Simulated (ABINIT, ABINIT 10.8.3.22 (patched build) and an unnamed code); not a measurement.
# Be2C (Fm-3m): one GW calculation in two programs

Aim: repeat a many-body step on Be2C (Fm-3m) in a second program.

Program: ABINIT 10.8.3.22 (patched build) and the unnamed code. Level of theory: PBE and many-body steps on it, plane waves. Results are calculated unless marked as measured.

Report form: the programs' logs are mostly left out.

The database entry behind the starting cell differs from later determinations by our own check (0.1 to 0.3 % short, probably kX units), so it need not match the best structure at ambient conditions.

### Step 1. Set-up

The structure is cubic, space group Fm-3m (No. 225). Conventional cell: a = 4.330 Å, b = 4.330 Å, c = 4.330 Å, α = 90.00°, β = 90.00°, γ = 90.00°. Nearest to Be lie 4 C at 1.87 Å. C has 8 Be at 1.87 Å nearest. Farther neighbours are not listed.

The cell and positions come from the Crystallography Open Database and are kept as given unless a step says otherwise.

### Step 2. Empty states on the mesh, 4×4×4 mesh, 72 bands

This step: ABINIT 10.8.3.22 (patched build); DFT, PBE, plane waves, norm-conserving pseudopotentials.

The sums over transitions need many empty states on a uniform mesh; this step solves for them.

The input, run.abi:

```
acell 3*1.0 Angstrom
rprim 
  -0.000000000000 2.165000000000 2.165000000000
  2.165000000000 0.000000000000 2.165000000000
  2.165000000000 2.165000000000 -0.000000000000
ntypat 2
znucl 4 6
natom 3
typat 1 1 2
xred 
  0.250000000000 0.250000000000 0.250000000000
  0.750000000000 0.750000000000 0.750000000000
  0.000000000000 0.000000000000 0.000000000000
pp_dirpath "pseudos"
pseudos "Be.upf, C.upf"
ecut 38
ngkpt 4 4 4
nshiftk 1
shiftk 0 0 0
kptopt 1
chksymbreak 0
iscf -2
irdden 1
istwfk *1
nband 72
nbdbuf 6
tolwfr 1e-09
nstep 60
prtvol 0
indata_prefix "in"
outdata_prefix "out"
tmpdata_prefix "tmp"
```

Run with:

```bash
abinit run.abi > log
```

Numbers from this step:

```yaml
gap: 1.174 eV
k_of_the_valence_top: 0, 0, 0
k_of_the_conduction_bottom: 0.5, 0.5, 0
least_direct_gap: 4.172 eV
k_points_computed: 8
lowest_point_of_the_top_converged_band_above_the_valence_top: 102.4375 eV
```

On this mesh the gap is 1.174 eV.

The density comes from a self-consistent run that is not shown.

### Step 3. Screening, 4×4×4 mesh, 30 bands, screening to 141.5 eV

The RPA dielectric matrix is built and inverted for each q.

This step: RPA screening on PBE, plane waves, norm-conserving pseudopotentials.

run.abi, as its differences from that of step 2:

```diff
@@ -21,10 +21,11 @@
 chksymbreak 0
-iscf -2
-irdden 1
 istwfk *1
-nband 72
-nbdbuf 6
-tolwfr 1e-09
-nstep 60
-prtvol 0
+occopt 1
+irdwfk 1
+optdriver 3
+nband 30
+ecuteps 5.2
+inclvkb 2
+awtr 1
+symchi 1
 indata_prefix "in"
```

Run with:

```bash
abinit run.abi > log
```

This step gave:

```yaml
eps_infinity_with_local_fields_on_this_mesh_along_the_program_s_q_direction: 8.259
the_same_without_local_fields: 9.016
plasma_frequency: 28.55 eV
plane_waves_in_the_screening_matrix: 65
```

Local fields lower ε∞ by 8 %. On a Γ-centred mesh this coarse the value itself is usually too large, while a short band sum pulls it down.

### Step 4. ABINIT, norm-conserving, Godby-Needs plasmon pole

The self-energy is evaluated for the states that the input lists, and the levels follow from it, in one-shot runs by the linearised quasiparticle equation.

This step: G0W0 on PBE, plane waves, norm-conserving pseudopotentials.

run.abi, as its differences from that of step 3:

```diff
@@ -24,8 +24,17 @@
 irdwfk 1
-optdriver 3
+optdriver 4
 nband 30
+gwcalctyp 0
+ecutsigx 38
+symsigma 1
+nkptgw 2
+kptgw 
+  0.0000000000 0.0000000000 0.0000000000
+  0.5000000000 0.5000000000 0.0000000000
+bdgw 
+  4 9
+  5 8
 ecuteps 5.2
-inclvkb 2
-awtr 1
-symchi 1
+irdscr 1
+ppmodel 1
 indata_prefix "in"
```

Run with:

```bash
abinit run.abi > log
```

Numbers from this step:

```yaml
g0w0_gap_on_the_points_computed: 1.644 eV
starting_gap_on_the_mesh: 1.174 eV
k_of_the_valence_top: 0, 0, 0
k_of_the_conduction_bottom: 0.5, 0.5, 0
z_at_the_valence_top: 0.806
z_at_the_conduction_bottom: 0.828
least_direct_g0w0_gap_on_the_computed_points: 5.107 eV
```

The gap on the mesh goes from 1.17 eV to 1.64 eV, a correction of +0.47 eV.

### Step 5. Screening, 4×4×4 mesh, 30 bands, screening to 141.5 eV

This step: RPA screening on PBE, plane waves, norm-conserving pseudopotentials.

run.abi, as its differences from that of step 4:

```diff
@@ -24,17 +24,14 @@
 irdwfk 1
-optdriver 4
+optdriver 3
 nband 30
-gwcalctyp 0
-ecutsigx 38
-symsigma 1
-nkptgw 2
-kptgw 
-  0.0000000000 0.0000000000 0.0000000000
-  0.5000000000 0.5000000000 0.0000000000
-bdgw 
-  4 9
-  5 8
 ecuteps 5.2
-irdscr 1
-ppmodel 1
+inclvkb 2
+awtr 1
+symchi 1
+gwcalctyp 2
+nfreqre 16
+freqremax 40 eV
+nfreqim 8
+spmeth 1
+nomegasf 120
 indata_prefix "in"
```

Run with:

```bash
abinit run.abi > log
```

Numbers from this step:

```
ε∞ with local fields, on this mesh, along the program's q direction : 8.334
the same without local fields                                       : 9.103
plasma frequency                                                    : 28.55 eV
plane waves in the screening matrix                                 : 65
```

### Step 6. ABINIT, norm-conserving, contour deformation

This step: G0W0 on PBE, plane waves, norm-conserving pseudopotentials.

run.abi, as its differences from that of step 5:

```diff
@@ -24,14 +24,16 @@
 irdwfk 1
-optdriver 3
+optdriver 4
 nband 30
+gwcalctyp 2
+ecutsigx 38
+symsigma 1
+nkptgw 2
+kptgw 
+  0.0000000000 0.0000000000 0.0000000000
+  0.5000000000 0.5000000000 0.0000000000
+bdgw 
+  4 9
+  5 8
 ecuteps 5.2
-inclvkb 2
-awtr 1
-symchi 1
-gwcalctyp 2
-nfreqre 16
-freqremax 40 eV
-nfreqim 8
-spmeth 1
-nomegasf 120
+irdscr 1
 indata_prefix "in"
```

Run with:

```bash
abinit run.abi > log
```

Numbers from this step:

| Quantity | Value |
| --- | --- |
| G0W0 gap on the points computed | 1.666 eV |
| starting gap on the mesh | 1.174 eV |
| k of the valence top | 0, 0, 0 |
| k of the conduction bottom | 0.5, 0.5, 0 |
| Z at the valence top | 0.797 |
| Z at the conduction bottom | 0.82 |
| least direct G0W0 gap on the computed points | 5.117 eV |

Against G0W0 in ABINIT (4×4×4 mesh, 30 bands, screening to 141.5 eV, Godby-Needs plasmon pole), the gap moves by +0.022 eV.

### Step 7. The unnamed code, norm-conserving, Godby-Needs plasmon pole

This step: unnamed code; G0W0 on PBE, plane waves, norm-conserving pseudopotentials.

G0W0 replaces the xc potential by the self-energy, built once from these orbitals. Only a window of levels is corrected, while the sums run over the empty bands that the input names.

The input, input.yaml:

```yaml
crystal:
  lattice:
    - [0.0, 2.165, 2.165]
    - [2.165, 0.0, 2.165]
    - [2.165, 2.165, 0.0]
  atoms:
    - { symbol: Be, position: [0.25, 0.25, 0.25] }
    - { symbol: Be, position: [0.75, 0.75, 0.75] }
    - { symbol: C, position: [0.0, 0.0, 0.0] }
kpoints:
  mp_grid: { grid: [4, 4, 4] }
hamiltonian:
  xc: pbe
  pseudopotentials: { kind: nc, accuracy: standard }
scf:
  occupations: { method: fixed }
gw:
  n_empty_bands: 24
  ecut_chi: 141.5
  qp_bands: [v2, c2]
  qp_kpoints: [[0.0, 0.0, 0.0], [0.5, 0.5, 0.0]]
  screening: { model: godby_needs }
  pair_densities: pseudo
  plasmon_pole_fit_frequency: 28.5526
basis:
  ecutwfc: 1034.03
```

Run with:

```bash
dft run input.yaml --threads 1 --pin off --max-ram 1382MiB --backend cpu --events-out ev --progress --plain --runs-dir out
```

The job ended after 2.1 s (1 thread; peak memory 0.25 GiB).

Numbers from this step:

- G0W0 gap on the points computed: 1.633 eV
- starting gap on the mesh: 1.148 eV
- Z at the valence top: 0.8039
- Z at the conduction bottom: 0.8258
- k of the valence top: 0, 0, 0
- k of the conduction bottom: 0, -0.5, -0.5
- gap by the linearised equation: 1.634 eV

Against G0W0 in ABINIT (4×4×4 mesh, 30 bands, screening to 141.5 eV, Godby-Needs plasmon pole), the gap moves by −0.011 eV.

### Step 8. The unnamed code, PAW, contour deformation

This step: G0W0 on PBE, plane waves, PAW.

input.yaml, the sections that differ from step 7:

```yaml
hamiltonian:
  xc: pbe
gw:
  n_empty_bands: 24
  ecut_chi: 141.5
  qp_bands: [v2, c2]
  qp_kpoints: [[0.0, 0.0, 0.0], [0.5, 0.5, 0.0]]
  screening: { model: contour_deformation }
# crystal, kpoints, scf: as in step 7
# basis: removed
```

Elapsed: 0.99 s, on 1 thread; peak memory 0.24 GiB.

Numbers from this step:

* G0W0 gap on the points computed: 1.690 eV
* starting gap on the mesh: 1.144 eV
* Z at the valence top: 0.7973
* Z at the conduction bottom: 0.8193
* k of the valence top: 0, 0, 0
* k of the conduction bottom: 0, -0.5, -0.5
* gap by the linearised equation: 1.691 eV

Against G0W0 in ABINIT (4×4×4 mesh, 30 bands, screening to 141.5 eV, contour deformation), the gap moves by +0.024 eV.

### Step 9. The unnamed code, norm-conserving, contour deformation

This step: G0W0 on PBE, plane waves, norm-conserving pseudopotentials.

input.yaml, as its differences from that of step 8:

```diff
@@ -13,2 +13,3 @@
   xc: pbe
+  pseudopotentials: { kind: nc, accuracy: standard }
 scf:
@@ -21 +22,4 @@
   screening: { model: contour_deformation }
+  pair_densities: pseudo
+basis:
+  ecutwfc: 1034.03
```

The job ended after 2.3 s (1 thread; peak memory 0.24 GiB).

Numbers from this step:

```
G0W0 gap on the points computed : 1.658 eV
starting gap on the mesh        : 1.148 eV
k of the valence top            : 0, 0, 0
k of the conduction bottom      : 0, -0.5, -0.5
gap by the linearised equation  : 1.659 eV
```

Against G0W0 in ABINIT (4×4×4 mesh, 30 bands, screening to 141.5 eV, contour deformation), the gap moves by −0.008 eV.

### Step 10. The runs together

Times are wall times on the hardware named with each run, good to a factor of about two.

| run | mesh | bands | screening cutoff (eV) | DFT gap (eV) | gap on the mesh (eV) | direct (eV) | ε∞ used | time |
| --- | --- | --- | --- | --- | --- | --- | --- | --- |
| ABINIT, norm-conserving, Godby-Needs plasmon pole | 4×4×4 | 30 | 141.5 | 1.174 | 1.644 | 5.107 | 8.26 | - |
| ABINIT, norm-conserving, contour deformation | 4×4×4 | 30 | 141.5 | 1.174 | 1.666 | 5.117 | 8.33 | - |
| unnamed code, norm-conserving, Godby-Needs plasmon pole | 4×4×4 | 30 | 141.5 | 1.148 | 1.633 | - | 8.33 | 2.1 s |
| unnamed code, PAW, contour deformation | 4×4×4 | 28 | 141.5 | 1.144 | 1.690 | - | 8.37 | 0.99 s |
| unnamed code, norm-conserving, contour deformation | 4×4×4 | 30 | 141.5 | 1.148 | 1.658 | - | 8.33 | 2.3 s |

### Step 11. Summary of results

```json
{
  "ABINIT, norm-conserving, Godby-Needs plasmon pole": "1.644 eV",
  "ABINIT, norm-conserving, contour deformation": "1.666 eV",
  "unnamed code, norm-conserving, Godby-Needs plasmon pole": "1.633 eV",
  "unnamed code, PAW, contour deformation": "1.690 eV",
  "unnamed code, norm-conserving, contour deformation": "1.658 eV",
  "known limits": "not at the basis limit; coarse k mesh"
}
```

What this shows: unnamed code, norm-conserving, Godby-Needs plasmon pole lies −0.011 eV from ABINIT, norm-conserving, Godby-Needs plasmon pole; the starts differ by −0.026 eV and the shifts by +0.015 eV. The unnamed code, PAW, contour deformation lies +0.024 eV from ABINIT, norm-conserving, contour deformation; the starts differ by −0.030 eV and the shifts by +0.054 eV. The unnamed code, norm-conserving, contour deformation lies −0.008 eV from ABINIT, norm-conserving, contour deformation; the starts differ by −0.026 eV and the shifts by +0.018 eV. Rows with PAW differ in potentials and in the treatment of core-valence exchange; only pairs with norm-conserving files and the same frequency model test the programs themselves. The unnamed code builds its density on the GW mesh itself and its time holds the whole chain; ABINIT read a density from a denser mesh. Bands and cutoff are finite, so the gap is not at the basis limit. The miss can reach some tenths of an eV and take either sign; the mesh is an error of its own. In the G0W0 runs levels were corrected at 2 k points alone, so a gap called «on the mesh» is the least over those, and an edge elsewhere would be missed. The 4×4×4 mesh is coarse for this cell (its supercell is 12 Å along the shortest edge). The RPA ε∞ on it, from the PBE start, is 8.33; such meshes misread the long-range screening, most where the gap is narrow.

[Paths, hosts, dates, memory and timing lines, banners, echoed tables and standing remarks are left out of the program output.]

[Logs are printed without paths, hosts, clocks, repeated set-up lines and the standing remarks that a program may print on its own settings, such as how far it seeks lower states.]

[Runs of the session that timed out or met a known fault of the program may be left out.]

[Hosts, paths, dates, database ids (printed as entryN), source tags and the programs' standing remarks are cut or masked in the printed files.]

[G0W0 gaps are taken among the corrected bands and points alone; a level outside them can change the order at an edge.]

[Where the unnamed code stands beside ABINIT at settings called matched, ABINIT's density can come from a denser mesh and the files from another edition; pairs whose starting gaps differed by over 0.03 eV were left out, so agreement reads better than it is.]
